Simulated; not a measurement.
# The vacancy V_Mg in MgO (Fm-3m) at charge +1, part 2 of 2

One charge state (+1) of a vacancy in MgO (Fm-3m), run in a cell of 54 host atoms with 1 Mg taken out.

Plane-wave PAW DFT, r2SCAN; relaxation and single points of a defect supercell at fixed charge in a uniform background.

So far: The starting structure; Relaxation, r2SCAN.

## 3. Single point on the relaxed structure

Level of this step: plane-wave PAW DFT, r2SCAN; single point of a charged defect supercell on the structure relaxed with r2SCAN; PAW set soft_1.

Defect states can disperse in a cell of this size, so the energy is taken again at a 2×2×2 shifted mesh, on the relaxed structure. This run also reports how far each state near the gap is spread, and the spin density at the nuclei.

The sampling is now a 2×2×2 shifted mesh.

The input, qp1_M1.point/input.yaml:

```yaml
crystal:
  checkpoint: "../qp1_M1.relax.run"
  host: checkpoint
total_charge: 1
basis:
  ecutwfc: 500
  xc_grid: 2
hamiltonian:
  xc: r2scan
  pseudopotentials: { kind: paw, paw: { folder: soft_1 } }
kpoints:
  mp_grid: { grid: [2, 2, 2], shift: [0.5, 0.5, 0.5] }
magnetization:
  spin_polarized: true
  initial_magnetization: 1
  spin_locking: { lock_magnetization: hard }
scf:
  occupations: { method: fermi_dirac, width: 0.01 }
  max_iter: 100
output:
  forces: true
  eigenvalues: true
  charged_corrections:
    epsilon: 3.24
    static_epsilon: 10.37
    defect_position: [0.666667, 0.666667, 0.333333]
  eigenstates: { localisation: true }
  populations: true
  efg: {}
  band_densities: [{ bands: [v1, v1] }, { bands: [c1, c1] }]
  write_density: true
  write_potential: true
  volumetric_format: npy
  elf: true
checkpoint:
  read: "../qp1_M1.relax.run"
  write: "../qp1_M1.point.run"
  compress: false
  write_wavefunctions: false
  write_every: 100000
```

Started as:

```bash
> dft run input.yaml --threads 4 --pin off --max-ram 7536MiB --backend cpu --events-out ev --progress --plain --runs-dir out
```

Numbers of over 12 decimals in the logs are rounded to 6 here.

Log:

```text
[...]
crystal.checkpoint: the structure is that of <dir>, a `relax` run, at its step 10: its result, under r2scan at a charge of 1 e; 53 atoms read, 0 with a starting moment; crystal.structure_sha256 for this input is
[...]
Crystal: 53 atoms, lattice volume = 480.489 Å³
Basis set: ecut = 500 eV, 12051 PW (Γ), exchange–correlation on 144×144×144 points (8 copies of the dense FFT grid, shifted against one another)
Bands: 264, of which v1, the nominal top of the filled ones, is band 211 counted from 1 (210 counted from 0)
Symmetry: 1 space group operations
[...]
k-points: 4 of 8 (time reversal used)
[...]
Stability of the state it starts from, as read at its close in the collinear treatment: not read, because the mixer in use, unlike msr1, does not test its closes by its own steps (another_mixer); its run was given moments
Starting moments: Σ|m| = 1 μB on 53 of 53 sites; this step starts from the density that it was given
[...]
SCF iter   1: F=—  HF=-65526.274062 eV  |F-HF|=—  |Δ(HF+E_count)|=         —  Δρ=7.96e-3 (↑5.31e-3 ↓7.96e-3)  dr2=8.77e-1  dr2_τ=9.27e-3  dr2_m=5.25e-2  M=1.000 μB ∫|m|=2.387 μB  β_m=1.20  ethr=2.10e-4  ⟨swp⟩=4.4  Hψ=11420  notcnv=0
[...]
spin=Collinear: Kerker preconditioning applied to the charge; magnetization (m = ρ↑ − ρ↓) channel mixes plain (no charge-response kernel on spin).
SCF iter   2: F=—  HF=-65526.226654 eV  |F-HF|=—  |Δ(HF+E_count)|=   4.74e-2  Δρ=3.06e-3 (↑2.89e-3 ↓3.06e-3)  dr2=1.45e-1  dr2_τ=4.03e-3  dr2_m=8.99e-3  M=1.000 μB ∫|m|=2.300 μB  β_m=1.20  ethr=2.08e-4  ⟨swp⟩=2.4  Hψ=2872  notcnv=0  κ⁻¹=1.0e0(r=1)
[...]
SCF iter  19: F=-65526.244565 eV  HF=-65526.244565 eV  |F-HF|=1.27e-8  |Δ(HF+E_count)|=   5.40e-8  Δρ=1.26e-6 (↑1.02e-6 ↓1.26e-6)  dr2=1.13e-8  dr2_τ=2.06e-10  dr2_m=1.11e-9  M=1.000 μB ∫|m|=2.477 μB  ethr=1.16e-11  ⟨swp⟩=7.6  Hψ=10888  notcnv=0
SCF 1 converged in 19 iterations: F = -65526.244565 eV  dr2 = 1.13e-8
[...]
this state was not tested for a lower state beside it, because the mixer in use, unlike msr1, does not test its closes by its own steps (another_mixer; see scf.mixing.algorithm and scf.lower_state_search)
SCF converged after 19 iterations
Magnetization: 1.0000 μB (211.0000 up, 210.0000 down)
Absolute magnetization: 2.4954 μB (∫|ρ↑−ρ↓|, with the PAW one-centre terms)
[...]
Per-site moments (μB) at R_I (Å): [(-0.00087753, 0.839381), (0.086831, 0.855290), (-0.000316519, 0.851796), [... 50 left out ...]
Free energy (F): -65526.244565 eV
[...]
Internal energy: -65526.243293 eV  (E = F + TS)
E sigma→0 (E₀):  -65526.243929 eV
Entropy (-TS):   -0.001272 eV (-0.024 meV/atom)
Fermi energy:    7.714134 (↑ 7.717236, ↓ 7.672338) eV
[...]
--- Forces (eV/Å), atoms counted from 1 ---
  atom   1  Mg    -0.02272741    -0.04634837    -0.12034386
  atom   2  O      0.02021251     0.02616629    -0.05878966
  [... 6 atoms left out ...]
  atom   9  Mg    -0.18789527    -0.13470945     0.04301289
  [... 18 atoms left out ...]
  atom  28  O     -0.03640450    -0.04062130     0.01129135
  [... 3 atoms left out ...]
  atom  32  O     -0.04224530     0.05037316    -0.03404569
  [... 1 atom left out ...]
  atom  34  O     -0.10430389    -0.00839288     0.03734074
  atom  35  Mg    -0.04700532     0.01094527    -0.21774773
  [... 8 atoms left out ...]
  atom  44  O      0.03385038    -0.04642811    -0.04388491
  [... 1 atom left out ...]
  atom  46  O     -0.00804608    -0.07962449     0.05026064
  atom  47  Mg     0.00715896    -0.03043221    -0.18516487
  [... 2 atoms left out ...]
  atom  50  O      0.04382636     0.04381058     0.08170761
  [... 1 atom left out ...]
  atom  52  Mg     0.04941265     0.07389963    -0.04488138
  [... 1 atom left out ...]
  max |Σ_I F_I| component: 1.78e-2 eV/Å
--- PAW observables at the nuclei: V_zz in 10²¹ V/m², potentials from the cell's mean, atoms counted from 1 ---
  [... 16 lines on atoms farther from the defect left out ...]
  atom   9  Mg V_zz =    +0.220740   η = 0.5348   by run symmetry: allowed
            electrostatic potential = -1106.034359 V   contact ρ = 7811.602207 e/Å³   contact ρ_s (e/Å³): all electrons -0.036833, valence -0.035715
  [... 36 lines on atoms farther from the defect left out ...]
  atom  28  O  V_zz =    +7.970051   η = 0.0132   by run symmetry: allowed
[...]
atom  32  O  V_zz =    +6.875870   η = 0.0707   by run symmetry: allowed
[...]
atom  34  O  V_zz =    +1.766671   η = 0.5942   by run symmetry: allowed
[...]
atom  35  Mg V_zz =    +0.300622   η = 0.1454   by run symmetry: allowed
[...]
atom  44  O  V_zz =    +7.076382   η = 0.0649   by run symmetry: allowed
[...]
atom  46  O  V_zz =    +1.864147   η = 0.6152   by run symmetry: allowed
[...]
atom  47  Mg V_zz =    +0.285466   η = 0.2409   by run symmetry: allowed
[...]
atom  50  O  V_zz =    +6.596180   η = 0.0773   by run symmetry: allowed
[...]
atom  52  Mg V_zz =    -0.289022   η = 0.4413   by run symmetry: allowed
[...]
--- Charged-cell corrections in eV (Makov–Payne, q = +1.000 e, ε = 3.240 of the electrons, 10.370 with the ions) ---
[...]
E_corr1          = +0.819449  (monopole, q²α_M/2εL)
  F Makov-Payne    = n/a  (the rows are of the electrons' constant alone; dft place-levels tells what screens the charge)
[...]
--- Band table (eV; the first three rows and the last of 8) ---
[...]
[... further k-points left out ...]
--- Löwdin populations: 53 sites ---
  site symbol       q [e]    m [muB]
     0     Mg      8.4261     0.0039
     1      O      7.3608     0.0945
  [... 6 atoms left out ...]
     8     Mg      8.4186    -0.0023
  [... 18 atoms left out ...]
    27      O      7.1942     0.3698
  [... 3 atoms left out ...]
    31      O      7.2185     0.3203
  [... 1 atom left out ...]
    33      O      7.3081    -0.0362
    34     Mg      8.4183    -0.0022
  [... 8 atoms left out ...]
    43      O      7.2133     0.3280
  [... 1 atom left out ...]
    45      O      7.3032    -0.0333
    46     Mg      8.4182    -0.0022
  [... 2 atoms left out ...]
    49      O      7.2198    -0.2728
  [... 1 atom left out ...]
    51     Mg      8.4194    -0.0001
  [... 1 atom left out ...]
  spilling = 0.007913 (of n_electrons = 421.000000)
--- Band densities, each state counted as filled ---
  window                                       electrons  max residual (eV)  cut levels
  bands: [v1, v1]                    1.000000 + 1.000000             7.3e-5           0
  bands: [c1, c1]                    1.000000 + 1.000000             2.2e-4           0
```

Elapsed: 3.2 min, on 4 threads of Arm Neoverse V2, shared host; peak memory 3.6 GiB; 12 min of CPU time.

Under r2SCAN at a 2×2×2 shifted mesh the largest force component on this structure is 0.22 eV/Å, so it isn't at rest in these settings.

From eigenstates.tsv, first k-point; energies on the run's zero. The participation number counts the atoms that a state is spread over, of 53; bands count from 0.

```csv
spin,band,energy (eV),occupation,participation,largest share on,share
down,204,7.248,1.00,20.7,O46,0.08
down,205,7.359,1.00,25.1,O2,0.08
down,206,7.360,1.00,27.4,O26,0.05
down,207,7.460,1.00,22.4,O32,0.09
down,208,7.582,1.00,20.6,O28,0.13
down,209,7.642,0.95,16.4,O46,0.14
down,210,7.934,0.00,7.0,O32,0.29
down,211,7.942,0.00,6.8,O28,0.31
down,212,14.564,0.00,52.7,O6,0.02
down,213,16.466,0.00,52.0,O51,0.02
down,214,17.129,0.00,47.7,O6,0.04
up,204,7.196,1.00,18.4,O4,0.11
up,205,7.287,1.00,30.5,O46,0.05
up,206,7.303,1.00,22.3,O20,0.09
up,207,7.323,1.00,24.9,O30,0.08
up,208,7.461,1.00,18.5,O34,0.12
up,209,7.501,1.00,20.5,O50,0.14
up,210,7.769,0.01,14.1,O34,0.15
up,211,7.878,0.00,7.2,O50,0.32
up,212,14.537,0.00,52.7,O6,0.02
up,213,16.432,0.00,52.1,O51,0.02
up,214,17.115,0.00,48.1,O6,0.04
```

Valence electrons by atom (Löwdin), nearest atoms first, with the excess over far atoms of the same element, which can also hold differences between inequivalent host sites (the log counts sites from 0):

```csv
atom,distance from the centre (Å),electrons,excess
O28,2.14,7.194,-0.188
O50,2.14,7.220,-0.162
O44,2.15,7.213,-0.169
O32,2.16,7.219,-0.164
O46,2.17,7.303,-0.079
O34,2.18,7.308,-0.074
Mg52,2.87,8.419,-0.007
Mg47,2.88,8.418,-0.008
```

The largest moments in the atoms' spheres: O28 0.33, O44 0.29, O32 0.28, O50 -0.24, O12 0.09, O24 0.09 μB.

Spin density in the ac plane at fractional y = 0.667, through the centre, with atoms of Mg within 0.45 Å of it.

Ten even steps from '_' (-2.76 × 1e-3 e/Å³) to '@' (2.88 × 1e-3 e/Å³), each cell a mean:
```
++====++++++++++==++============----====------====
========++++++++++================================
========++++++++++++==============================
==========++++++++++==============================
==============++++++==============================
====--==========++++==================----========
==================++++============================
========================++++++========++++========
==================++====++++++++====++============
==========================++==++++================
==============----------========++======++++======
==============--::::--++==----======----==++++====
==============--::::==%%%%++--======--..::==++====
================--::--##@@**======++++----==++====
==================--::--****==--==++********++++++
++============----++--..::--------==++**######++==
==++============--==--::::==------==========****==
++++================----==####==----==--..__::++**
**++==================----##@@**--==++++::__..==**
**++==================--::--++++::--##%%**----++**
**++====================--------..::**@@%%++==++**
++++========================----::..--++**++==++++
==++++++++++====================++==::::------====
==++++++++++++====++============--====--::::--==++
```
Columns run along a (8.8 Å), rows up along c (8.8 Å). Atoms in or near the plane, at fractional coordinates: Mg at (0.99, 0.01), Mg at (0.00, 0.34), Mg at (0.00, 0.67), Mg at (0.33, 0.00), Mg at (0.34, 0.33), Mg at (0.34, 0.66), Mg at (0.67, 0.00), Mg at (0.67, 0.66).

ELF in the ac plane at fractional y = 0.667, through the centre, with atoms of Mg within 0.45 Å of it. It is the smooth field of the valence electrons, not physical close to the nuclei.

Ten even steps from '_' (0.01) to '@' (0.33), each cell a mean:
```
##@@==..--::..####%%##..::--..==%%##@@::::--::::%%
****::..**##==..++##++..==##++::--##**::::####--::
........++@@%%--........--%%%%++........::##@@##::
::--==----++**==::--====::==**++::::====----****--
..==%%##--::::....--%%@@++::::::..::**@@**::::::..
..::##@@++....--::..++@@##::..::::..==%%%%--..--==
%%--::====..==@@@@++..==++..--@@@@**..--++--..%%@@
==%%::..::..--@@==##++..::..::%%++##**..::::..##**
**@@++..----..**####%%..::--..++##**%%::::--::--%%
**##--..**##==..++%%##..--**==..++%%##::::****--::
........++@@%%--......__::**##--__......::**@@**::
::--==----++##==::::--::..--==--....::--::--****--
..++@@%%--::......--####--......__..==##**::......
::::##@@++..::==--..==##++..________::**##::..--==
##--::++==..++@@%%++..----..________..::--::::%%%%
++%%::..::..==%%==##++__....____________......##**
**@@==..--::..**####%%........__________..::..--%%
####--..**##==..++%%++..--++--..________::++++::::
........++@@%%--........--****--..__..__..++##**::
::--++----++**==::--====::==++--....::--..::++++--
..++%%%%--::::....--%%@@++::........==**==........
::::##@@++..::==::..++@@##::..====..::**##::..==++
%%--::++==..++@@%%++::==++::--@@%%##::::==::::%%%%
==%%::..::..==%%--%%==..::..::%%==**##..::....##++
```
Columns run along a (8.8 Å), rows up along c (8.8 Å). Atoms in or near the plane, at fractional coordinates: Mg at (0.99, 0.01), Mg at (0.00, 0.34), Mg at (0.00, 0.67), Mg at (0.33, 0.00), Mg at (0.34, 0.33), Mg at (0.34, 0.66), Mg at (0.67, 0.00), Mg at (0.67, 0.66).

Electrostatic potential energy in the ac plane at fractional y = 0.667, through the centre, with atoms of Mg within 0.45 Å of it. With pseudopotentials it is smooth inside the atoms' cores, unlike the true potential.

Values in eV, 13 rows by 16 columns, each cell a mean:
```
-49 -15   8  10  -5 -47 -37   3  11   4 -32 -49  -5  10   8 -18
  5   6  10  12  11   6   3   8  11  11   9   4   6  10  11  10
  9  11  12   9   5   7  10  11  10   6   7  10  12  10   7   4
-33   4  11   6 -28 -43  -7  10   8 -17 -45 -14   9  10  -5 -48
-70 -20   8   9 -17 -68 -48   3  10  -7 -61 -62  -3  10   4 -40
 -7  -3   8  11   9  -4 -11   5  11  11   0 -14   1  10  11   6
 10  10  11  10   9   9  10  12  14  15  14  12  11  10   9   9
-10   9  11   5 -20 -21   4  12  15  15  15  15  14  10  -4 -29
-69 -11  10   8 -32 -75 -38   7  14  15  16  16  15  12  -2 -58
-29 -10   8  11   5 -22 -24   4  12  14  15  15  15  14  11  -4
  9   9  10  11  10   9   8   9  11  11  13  14  14  13  11  10
  2  10  11   7  -6  -2   9  11   9  -3  -7   6  12  10   1 -11
-55  -3  10   5 -41 -65 -20   9   9 -20 -68 -41   5  10  -7 -63
```
Columns run along a (8.8 Å; values clipped at the 3rd and 97th percentile), rows up along c (8.8 Å). Atoms in or near the plane, at fractional coordinates: Mg at (0.99, 0.01), Mg at (0.00, 0.34), Mg at (0.00, 0.67), Mg at (0.33, 0.00), Mg at (0.34, 0.33), Mg at (0.34, 0.66), Mg at (0.67, 0.00), Mg at (0.67, 0.66).

From the caveats of place-levels on the r2SCAN run of this state at a 2×2×2 shifted mesh, each cut to its opening words:

- charge +1 (1 μB): it parts from the run at its places by a charge that spreads by about 2.1 Å along one vector (1.2 Å or more is wide), by its potential at epsilon 3.24, taken [...]
- charge +1 (1 μB): a band-filling correction moves a carrier to the host's band edge, which changes its energy by -0.108 eV
- charge +1 (1 μB): its alignment with the host at atomic sites is doubtful: the cell is too small to show whether the defect's potential has decayed: take a larger one
- charge +1 (1 μB): the host's ions (past the first shell or, of a walk that freed a part, those that it held) aren't shown at rest: they stand up to 0.063 Å off their sites, 0.81 [...]
- charge +1 (1 μB): flagged: stability check not made

## 4. Outcome

| Quantity | Value |
| --- | --- |
| charge | +1 |
| total moment | 1.00 μB, locked in the input |
| energy gained in the first finished relaxation of this state as set up | 1.39 eV, from the randomly displaced start |
| largest displacement from the ideal sites | 0.11 Å |
| atoms nearest to the centre | O 2.14, O 2.14, O 2.15, O 2.16, O 2.17, O 2.18 Å |
| states at the filling edge | highest filled above lowest empty |
| largest moment in an atom's sphere | 0.33 μB on O28 |

What this shows: At charge +1 the cell relaxes by 1.39 eV from its start (a figure that depends in part on that start) in its first finished relaxation; after the last one (r2SCAN) atoms stand up to 0.11 Å from the ideal sites. place-levels (r2SCAN) holds charge +1 at 1 μB, and puts (+1/0) at -0.11 eV (with band filling) above the valence top, with a gap of 6.15 eV. The energy fell by 1.387 eV from the randomly displaced start; against the sites as typed, O34 ends farthest off, by 0.11 Å, once the mean shift is taken out. Against a neutral run at the same places, place-levels reads the difference in charge as wide (2.09 Å where it is widest against the cell, wide from 1.24 Å); the carrier so read can be that of either run. Under r2SCAN at a 2×2×2 shifted mesh, the highest filled level lies above the lowest empty one, over k-points or spin channels, under a smearing of 0.01 eV. Under r2SCAN at a 2×2×2 shifted mesh, the place-levels run that reads this state adds a band-filling term of -0.11 eV, which it does where it finds carriers beyond a band edge of the host. Limits: the images are only 8.8 Å apart; r2SCAN makes the gap too small and tends to spread out bound carriers; force components of up to 0.22 eV/Å remain in a run at the final settings.

[Logs are printed without paths, hosts, clocks, repeated set-up lines and the standing remarks that a program may print on its own settings, such as how far it seeks lower states.]

[Hosts, paths, dates, database ids (printed as entryN), source tags and the programs' standing remarks are cut or masked in the printed files.]

[A defect's name tells the site on which it was built; relaxed atoms can leave that site.]

[For some hosts the program warned that the k-mesh of the response run may be too coarse for force constants and the static dielectric constant; such warnings are not shown here.]
